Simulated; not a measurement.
**Br_Cl in ThCl4 (I4_1/amd), charge 0**

Aim: the structure, spin and electronic states of Br_Cl in ThCl4 (I4_1/amd) with charge 0. The model is a cell of 80 host atoms with 1 Cl taken out and 1 Br put in.

Method: plane-wave PAW DFT, PBEsol; relaxation and single points of a defect supercell.

## Step 1: The starting structure

The cell holds 80 atoms: 16 Th, 63 Cl and 1 Br. Its edges and angles: a = 14.105 Å, b = 14.105 Å, c = 14.105 Å, α = 106.4°, β = 106.4°, γ = 115.8°. It derives from ThCl4 (space group I4_1/amd). Nearest the centre at fractional (0.621, 0.463, 0.657): Br53 at 0.00 Å, Th72 at 2.71 Å, Th71 at 2.89 Å, Cl59 at 3.13 Å, Cl76 at 3.16 Å, Cl55 at 3.46 Å, Cl58 at 3.46 Å, Cl54 at 3.61 Å.

Coordinates:

```xyz
80
Lattice="-8.4479 8.4479 7.4973 8.4479 -8.4479 7.4973 8.4479 8.4479 -7.4973" Properties=species:S:1:pos:R:3 pbc="T T T"
Th    0.0000    4.2239    1.8743
Th    0.0000    0.0000    0.0000
Cl    4.2239   -1.5671    3.2005
Cl    1.5671    0.0000    5.0748
Cl    2.6568    0.0000    0.5482
Cl    0.0000    1.5671    2.4225
Cl    4.2239    2.6568   -1.3261
Cl    5.7911    0.0000    0.5482
Cl    4.2239    1.5671    3.2005
Cl    2.6568    4.2239    1.3261
Th    4.2239    8.4479   -1.8743
Th    4.2239    4.2239   -3.7487
Cl    8.4479    2.6568   -0.5482
Cl    5.7911    4.2239    1.3261
Cl    6.8807    4.2239   -3.2005
Cl    4.2239    5.7911   -1.3261
Cl    8.4479    6.8807   -5.0748
Cl   10.0150    4.2239   -3.2005
Cl    8.4479    5.7911   -0.5482
Cl    6.8807    8.4479   -2.4225
Th    4.2239    0.0000    5.6230
Th    4.2239   -4.2239    3.7487
Cl    8.4479   -5.7911    6.9491
Cl    5.7911   -4.2239    8.8235
Cl    6.8807   -4.2239    4.2969
Cl    4.2239   -2.6568    6.1712
Cl    8.4479   -1.5671    2.4225
Cl   10.0150   -4.2239    4.2969
Cl    8.4479   -2.6568    6.9491
Cl    6.8807    0.0000    5.0748
Th    8.4479    4.2239    1.8743
Th    8.4479    0.0000    0.0000
Cl   12.6718   -1.5671    3.2005
Cl   10.0150    0.0000    5.0748
Cl   11.1046    0.0000    0.5482
Cl    8.4479    1.5671    2.4225
Cl   12.6718    2.6568   -1.3261
Cl   14.2389    0.0000    0.5482
Cl   12.6718    1.5671    3.2005
Cl   11.1046    4.2239    1.3261
Th   -4.2239    8.4479    5.6230
Th   -4.2239    4.2239    3.7487
Cl    0.0000    2.6568    6.9491
Cl   -2.6568    4.2239    8.8235
Cl   -1.5671    4.2239    4.2969
Cl   -4.2239    5.7911    6.1712
Cl    0.0000    6.8807    2.4225
Cl    1.5671    4.2239    4.2969
Cl    0.0000    5.7911    6.9491
Cl   -1.5671    8.4479    5.0748
Th    0.0000   12.6718    1.8743
Th    0.0000    8.4479    0.0000
Br    4.2239    6.8807    3.2005
Cl    1.5671    8.4479    5.0748
Cl    2.6568    8.4479    0.5482
Cl    0.0000   10.0150    2.4225
Cl    4.2239   11.1046   -1.3261
Cl    5.7911    8.4479    0.5482
Cl    4.2239   10.0150    3.2005
Cl    2.6568   12.6718    1.3261
Th    0.0000    4.2239    9.3717
Th    0.0000    0.0000    7.4973
Cl    4.2239   -1.5671   10.6978
Cl    1.5671    0.0000   12.5721
Cl    2.6568    0.0000    8.0455
Cl    0.0000    1.5671    9.9199
Cl    4.2239    2.6568    6.1712
Cl    5.7911    0.0000    8.0455
Cl    4.2239    1.5671   10.6978
Cl    2.6568    4.2239    8.8235
Th    4.2239    8.4479    5.6230
Th    4.2239    4.2239    3.7487
Cl    8.4479    2.6568    6.9491
Cl    5.7911    4.2239    8.8235
Cl    6.8807    4.2239    4.2969
Cl    4.2239    5.7911    6.1712
Cl    8.4479    6.8807    2.4225
Cl   10.0150    4.2239    4.2969
Cl    8.4479    5.7911    6.9491
Cl    6.8807    8.4479    5.0748
```

The host's dielectric constants go in as inputs: (4.05, 4.05, 3.65) for the electrons alone, (11.69, 11.69, 6.61) with the ions, from a response run on this crystal (DFPT, PBEsol) at that run's own cell.

The cell's shortest repeat is 14.1 Å.

## Step 2: Relaxation, PBEsol

Each atom starts 0.05 Å or so off its site in a random direction: a symmetric start keeps its symmetry, and would miss off-centre moves and Jahn–Teller distortions. Forces are taken at the zone centre alone.

Input file q0.relax/input.yaml:

```yaml
crystal:
  lattice:
    - [-4.22392626, 4.22392626, 3.74866518]
    - [4.22392626, -4.22392626, 3.74866518]
    - [4.22392626, 4.22392626, -3.74866518]
  atoms:
    - { symbol: Th, position: [0.75, 0.25, 0.5] }
    - { symbol: Th, position: [0.0, 0.0, 0.0] }
    - { symbol: Cl, position: [0.241373, 0.92688, 0.314493] }
    - { symbol: Cl, position: [0.67688, 0.862387, 0.185507] }
    - { symbol: Cl, position: [0.07312, 0.387613, 0.314493] }
    - { symbol: Cl, position: [0.508627, 0.32312, 0.185507] }
    - { symbol: Cl, position: [0.137613, 0.32312, 0.814493] }
    - { symbol: Cl, position: [0.07312, 0.758627, 0.685507] }
    - { symbol: Cl, position: [0.612387, 0.92688, 0.685507] }
    - { symbol: Cl, position: [0.67688, 0.491373, 0.814493] }
  supercell: [2, 2, 2]
  defects: [{ substitution: { at: 52, symbol: Br } }]
basis:
  ecutwfc: 420
  xc_grid: 2
hamiltonian:
  xc: pbesol
  pseudopotentials: { kind: paw, paw: { folder: soft_1 }, xc_functional: pbe }
kpoints:
  mp_grid: { grid: [1, 1, 1] }
scf:
  occupations: { method: fixed }
  max_iter: 100
output:
  forces: true
  charged_corrections:
    epsilon: [4.05, 4.05, 3.65]
    static_epsilon: [11.69, 11.69, 6.61]
    defect_position: [0.620686, 0.46344, 0.657247]
relax:
  f_tol: 0.02
  max_steps: 60
  random_displacement: { amplitude: 0.05, seed: 7953 }
checkpoint:
  write: "../q0.relax.run"
  compress: false
  write_wavefunctions: true
  write_every: 100000
```

Run with:

```sh
> dft run input.yaml --threads 8 --pin off --max-ram 17899MiB --backend cpu --events-out ev --progress --plain --runs-dir out
```

Numbers of over 12 decimals in the logs are rounded to 6 here.

The log of the run:

```text
[... repeated set-up lines and file paths are left out, and long positions are rounded to six places ...]
Engine: dft, aarch64-unknown-linux-gnu
Pseudopotentials: kind: paw
Pseudopotential: Th, paw, valence charge 12, recommended cutoff 420 eV (normal), soft_1/Th.paw
Pseudopotential: Cl, paw, valence charge 7, recommended cutoff 420 eV (normal), soft_1/Cl.paw
Pseudopotential: Br, paw, valence charge 7, recommended cutoff 420 eV (normal), soft_1/Br.paw
Functional definition: PBEsol
  exchange = pbesol_x
  correlation = pbesol_c
Crystal: 80 atoms, lattice volume = 2140.224 Å³
Basis set: ecut = 420 eV, 41909 PW (Γ), exchange–correlation on 192×192×192 points (8 copies of the dense FFT grid, shifted against one another)
Bands: 400, of which v1, the nominal top of the filled ones, is band 320 counted from 1 (319 counted from 0)
Symmetry: 1 space group operations
k-points: 1
Non-local potential: Th, projectors of the file, l = 0: 3, l = 1: 2, l = 2: 2, l = 3: 3
Non-local potential: Cl, projectors of the file, l = 0: 2, l = 1: 2, l = 2: 1
Non-local potential: Br, projectors of the file, l = 0: 2, l = 1: 2, l = 2: 2
PAW form: soft (Blöchl's): semilocal exchange-correlation on the pseudo side does not see the compensation charge
PAW frozen core: Th, regenerated for the run's functional, and the local potential with it (the file was generated under x = pbe(κ = 0.804, μ = 0.219515), c = pbe(β = 0.066725))
PAW frozen core: Cl, regenerated for the run's functional, and the local potential with it (the file was generated under x = pbe(κ = 0.804, μ = 0.219515), c = pbe(β = 0.066725))
PAW frozen core: Br, regenerated for the run's functional, and the local potential with it (the file was generated under x = pbe(κ = 0.804, μ = 0.219515), c = pbe(β = 0.066725))
PAW one-centre angular grid: Th, 590 points (default); XC on 64 Gauss nodes
PAW one-centre angular grid: Cl, 110 points (default); XC on 64 Gauss nodes
PAW one-centre angular grid: Br, 110 points (default); XC on 64 Gauss nodes
Initial density: superposition of atomic densities (chi_scale 0.1, normalization cell, long waves kept (reshape's long-wave potential 0.06 eV rms))
Initial wavefunctions: pseudopotential atomic-orbital guess
Functional: x = pbesol(κ = 0.804, μ = 0.123457), c = pbesol(β = 0.046)
SCF iter   1: F=—  HF=-278779.847303 eV  |F-HF|=—  |Δ(HF+E_count)|=         —  Δρ=7.72e-2  dr2=4.19e2  ethr=3.10e-3  ⟨swp⟩=4.0  Hψ=1288  notcnv=0  defer=71
preconditioner: auto → Resta (q_TF=auto, 2.231 Å⁻¹)  ε∞=6.8  [insulator: Δε(μ)=0.646 eV  Ē_g=8.192 eV  n_scr=364 (ndim 8)  ℏωp=19.8 eV  f_vac=0.012  ε∞_Penn≈6.8]
SCF iter   2: F=—  HF=-278732.208445 eV  |F-HF|=—  |Δ(HF+E_count)|=    4.76e1  Δρ=2.67e-2  dr2=2.27e1  ethr=3.10e-3  ⟨swp⟩=8.0  Hψ=1233  notcnv=0  defer=74
SCF iter   3: F=—  HF=-278726.933310 eV  |F-HF|=—  |Δ(HF+E_count)|=    5.28e0  Δρ=1.39e-2  dr2=6.03e0  ethr=3.10e-3  ⟨swp⟩=4.0  Hψ=742  notcnv=0  defer=71
SCF iter   4: F=—  HF=-278725.829442 eV  |F-HF|=—  |Δ(HF+E_count)|=    1.10e0  Δρ=4.41e-3  dr2=1.28e0  ethr=9.42e-4  ⟨swp⟩=5.0  Hψ=847  notcnv=0  defer=68
SCF iter   5: F=—  HF=-278725.634461 eV  |F-HF|=—  |Δ(HF+E_count)|=   1.95e-1  Δρ=1.89e-3  dr2=1.90e-1  ethr=2.00e-4  ⟨swp⟩=3.0  Hψ=660  notcnv=0  defer=74
SCF iter   6: F=—  HF=-278725.612634 eV  |F-HF|=—  |Δ(HF+E_count)|=   2.18e-2  Δρ=3.35e-4  dr2=5.30e-3  ethr=2.97e-5  ⟨swp⟩=5.0  Hψ=567  notcnv=0  defer=78
SCF iter   7: F=—  HF=-278725.616493 eV  |F-HF|=—  |Δ(HF+E_count)|=   3.86e-3  Δρ=1.63e-4  dr2=1.05e-3  ethr=8.28e-7  ⟨swp⟩=4.0  Hψ=720  notcnv=0  defer=78
SCF iter   8: F=—  HF=-278725.616678 eV  |F-HF|=—  |Δ(HF+E_count)|=   1.85e-4  Δρ=4.32e-5  dr2=7.17e-5  ethr=1.63e-7  ⟨swp⟩=2.0  Hψ=678  notcnv=0  defer=78
SCF iter   9: F=-278725.616723 eV  HF=-278725.616726 eV  |F-HF|=2.77e-6  |Δ(HF+E_count)|=   4.76e-5  Δρ=1.29e-5  dr2=8.25e-6  ethr=1.56e-9  ⟨swp⟩=5.0  Hψ=1472  notcnv=0
SCF 1 converged in 9 iterations: F = -278725.616723 eV  dr2 = 8.25e-6
  greatest PAW one-centre occupation: 0.980 electrons in one spin orbital (limit 2), on the Th atom at site 10 (counted from 0), in its partial waves of l = 0
relax step   1: F+E_penalty+E_count = -278725.61672306 eV  Δ(F+E_penalty+E_count) = +0.000e0 eV  max|allowed force component| = 9.004e-1 eV/Å  Δτ_max = 0.0000 Å  (9 SCF iters, dr2 threshold 1.00e-5 eV, accepted)
[... the SCF cycles and remarks between the steps are left out from here to the last step ...]
relax step   2: F+E_penalty+E_count = -278725.87102380 eV  Δ(F+E_penalty+E_count) = -2.543e-1 eV  max|allowed force component| = 8.014e-1 eV/Å  Δτ_max = 0.1983 Å  (6 SCF iters, dr2 threshold 5.07e-5 eV, accepted)
relax step   3: F+E_penalty+E_count = -278726.21403661 eV  Δ(F+E_penalty+E_count) = -3.430e-1 eV  max|allowed force component| = 1.649e-1 eV/Å  Δτ_max = 0.1641 Å  (6 SCF iters, dr2 threshold 4.01e-5 eV, accepted)
relax step   4: F+E_penalty+E_count = -278726.26465425 eV  Δ(F+E_penalty+E_count) = -5.062e-2 eV  max|allowed force component| = 1.051e-1 eV/Å  Δτ_max = 0.0911 Å  (7 SCF iters, dr2 threshold 1.70e-6 eV, accepted)
relax step   5: F+E_penalty+E_count = -278726.27707679 eV  Δ(F+E_penalty+E_count) = -1.242e-2 eV  max|allowed force component| = 4.398e-2 eV/Å  Δτ_max = 0.0282 Å  (6 SCF iters, dr2 threshold 6.91e-7 eV, accepted)
SCF iter   1: F=—  HF=-278726.278880 eV  |F-HF|=—  |Δ(HF+E_count)|=         —  Δρ=2.80e-4  dr2=1.60e-3  ethr=5.18e-6  ⟨swp⟩=7.0  Hψ=865  notcnv=0  defer=78
SCF iter   2: F=—  HF=-278726.278654 eV  |F-HF|=—  |Δ(HF+E_count)|=   2.26e-4  Δρ=1.44e-4  dr2=3.78e-4  ethr=2.50e-7  ⟨swp⟩=4.0  Hψ=599  notcnv=0  defer=78
SCF iter   3: F=—  HF=-278726.278638 eV  |F-HF|=—  |Δ(HF+E_count)|=   1.65e-5  Δρ=2.95e-5  dr2=2.13e-5  ethr=5.90e-8  ⟨swp⟩=3.0  Hψ=803  notcnv=0  defer=68
SCF iter   4: F=—  HF=-278726.278361 eV  |F-HF|=—  |Δ(HF+E_count)|=   2.77e-4  Δρ=7.16e-6  dr2=2.14e-6  ethr=3.33e-9  ⟨swp⟩=2.0  Hψ=557  notcnv=0  defer=67
SCF iter   5: F=—  HF=-278726.278361 eV  |F-HF|=—  |Δ(HF+E_count)|=   2.32e-7  Δρ=2.55e-6  dr2=1.80e-7  ethr=3.34e-10  ⟨swp⟩=2.0  Hψ=559  notcnv=0  defer=67
SCF iter   6: F=-278726.278361 eV  HF=-278726.278361 eV  |F-HF|=6.87e-9  |Δ(HF+E_count)|=   1.58e-7  Δρ=8.05e-7  dr2=2.27e-8  ethr=1.56e-11  ⟨swp⟩=4.0  Hψ=1289  notcnv=0
SCF 6 converged in 6 iterations: F = -278726.278361 eV  dr2 = 2.27e-8
relax step   6: F+E_penalty+E_count = -278726.27836112 eV  Δ(F+E_penalty+E_count) = -1.284e-3 eV  max|allowed force component| = 6.688e-3 eV/Å  Δτ_max = 0.0170 Å  (6 SCF iters, accepted)
NSCF: frozen V_eff on 1 k-points
the band table was solved once a step of the walk had ended and its energy, with any forces and stress, was formed, with the checks that follow a solve (1829 applications of the Hamiltonian). They found nothing against the state; [...]
SCF converged after 6 iterations
Free energy (F): -278726.278361 eV
Harris-Foulkes:  -278726.278361 eV  (|F-HF|=6.87e-9)
Internal energy: -278726.278361 eV  (E = F + TS)
E sigma→0 (E₀):  -278726.278361 eV
Fermi energy:    4.235431 eV
--- Per-component energies (eV) ---
  E_band       = -2457.962582
  E_kinetic    = 13302.883647
  E_local      = -24470.019656  (includes V_loc(G=0)·N_el)
  E_nonlocal   = 4458.076952
  E_hartree    = 7756.232309
  E_xc         = -16391.921559
  E_vxc        = -10276.659179  (∫ρ·V_xc dr)
  E_paw        = -229458.180643  (= ΣΔE_a)
  E_vpaw       = -984.715845  (= ΣTr[D̂ρ^β])
  E_aug_tail   = 0.006934  (compensation charges beyond the density's cutoff)
  E_ewald      = -33930.583553
  E_core_change = 7.227208  (= ΣΔE_core)
  E_smearing   = -0.000000  (= −TS)
  E_closure    = -0.000000  (closes the sum)
  Σ components = -278726.278361   (vs F -278726.278361, Δ=0.00e0)
--- Forces (eV/Å), atoms counted from 1 ---
  atom   1  Th     0.00178875     0.00404966     0.00063253
  atom   2  Th     0.00296036     0.00186248     0.00328052
  [... 7 atoms left out ...]
  atom  10  Cl    -0.00084568    -0.00134057     0.00011916
  [... 42 atoms left out ...]
  atom  53  Br    -0.00094159     0.00103575    -0.00087065
  atom  54  Cl     0.00016008     0.00001056     0.00088037
  atom  55  Cl     0.00120540    -0.00067865    -0.00145544
  [... 2 atoms left out ...]
  atom  58  Cl    -0.00078214    -0.00094129    -0.00111546
  atom  59  Cl     0.00072781     0.00081966    -0.00030171
  [... 11 atoms left out ...]
  atom  71  Th    -0.00239719     0.00334702     0.00260421
  atom  72  Th     0.00004331     0.00267243    -0.00157417
  [... 3 atoms left out ...]
  atom  76  Cl     0.00020397    -0.00104603     0.00092314
  [... 3 atoms left out ...]
  atom  80  Cl    -0.00061181     0.00093442    -0.00134257
  max |Σ_I F_I| component: 2.71e-5 eV/Å
--- Band table (eV) ---
  k-point 0: bands = ["-33.8432", "-33.8397", "-33.8390", "-33.8381", [... 392 left out ...] "8.4031", "8.4252", "8.4300", "8.4351"]
--- Relaxed structure (6 steps of the walk, 6 accepted, 0 SCFs on fresh bases) ---
  F+E_penalty+E_count = -278726.27836112 eV   max|allowed force component| = 6.688e-3 eV/Å
  atoms:
    - { symbol: Th, position: [0.374885, 0.125224, 0.249764] }
    - { symbol: Th, position: [8.345830761392531e-5, 5.202394078462647e-6, -0.000244] }
    [... 7 atoms left out ...]
    - { symbol: Cl, position: [0.333143, 0.245321, 0.401595] }
    [... 42 atoms left out ...]
    - { symbol: Br, position: [0.612055, 0.455307, 0.659520] }
    - { symbol: Cl, position: [0.840705, 0.431953, 0.594139] }
    - { symbol: Cl, position: [0.540452, 0.192071, 0.662178] }
    [... 2 atoms left out ...]
    - { symbol: Cl, position: [0.542671, 0.377483, 0.850257] }
    - { symbol: Cl, position: [0.808466, 0.463010, 0.842302] }
    [... 11 atoms left out ...]
    - { symbol: Th, position: [0.877035, 0.626668, 0.749963] }
    - { symbol: Th, position: [0.496154, 0.500396, 0.495362] }
    [... 3 atoms left out ...]
    - { symbol: Cl, position: [0.751837, 0.658775, 0.591255] }
    [... 3 atoms left out ...]
    - { symbol: Cl, position: [0.842060, 0.746239, 0.909637] }
```

It took 49 s on 8 threads of Arm Neoverse V2, shared host; peak memory 2.8 GiB; 6 min of CPU time.

Step by step:

```csv
step,energy less that of the first step (eV),largest force component (eV/Å)
1,0.0000,0.9004
2,-0.2543,0.8014
3,-0.5973,0.1649
4,-0.6479,0.1051
5,-0.6604,0.0440
6,-0.6616,0.0067
```

The atoms that moved most (Å, from the sites as typed, ahead of the random displacement, the mean shift of all atoms taken out):

```csv
atom,dx,dy,dz,length
Br53,0.027,0.016,-0.143,0.146
Cl58,0.000,0.132,-0.024,0.134
Cl14,0.005,-0.110,-0.001,0.110
Cl55,-0.002,0.091,-0.021,0.093
Cl10,-0.002,-0.088,0.000,0.088
Cl77,-0.086,0.001,-0.005,0.086
Th72,0.001,-0.074,0.009,0.074
Cl47,0.067,0.000,-0.002,0.067
```

The largest force component ends at 0.0067 eV/Å, within the tolerance of 0.02 eV/Å. The energy fell by 0.66 eV, counted from the randomly displaced start.

Neighbours of Br53 at the end:

```
atom  distance (Å)
Th72         2.835
Th71         3.024
Cl59         3.143
Cl76         3.281
Cl58         3.409
Cl55         3.412
Cl14         3.624
Cl10         3.629
Cl80         3.685
```

[end of part 1 of 2]

[Logs are printed without paths, hosts, clocks, repeated set-up lines and the standing remarks that a program may print on its own settings, such as how far it seeks lower states.]

[Hosts, paths, dates, database ids (printed as entryN), source tags and the programs' standing remarks are cut or masked in the printed files.]

[A defect's name tells the site on which it was built; relaxed atoms can leave that site.]

[For some hosts the program warned that the k-mesh of the response run may be too coarse for force constants and the static dielectric constant; such warnings are not shown here.]
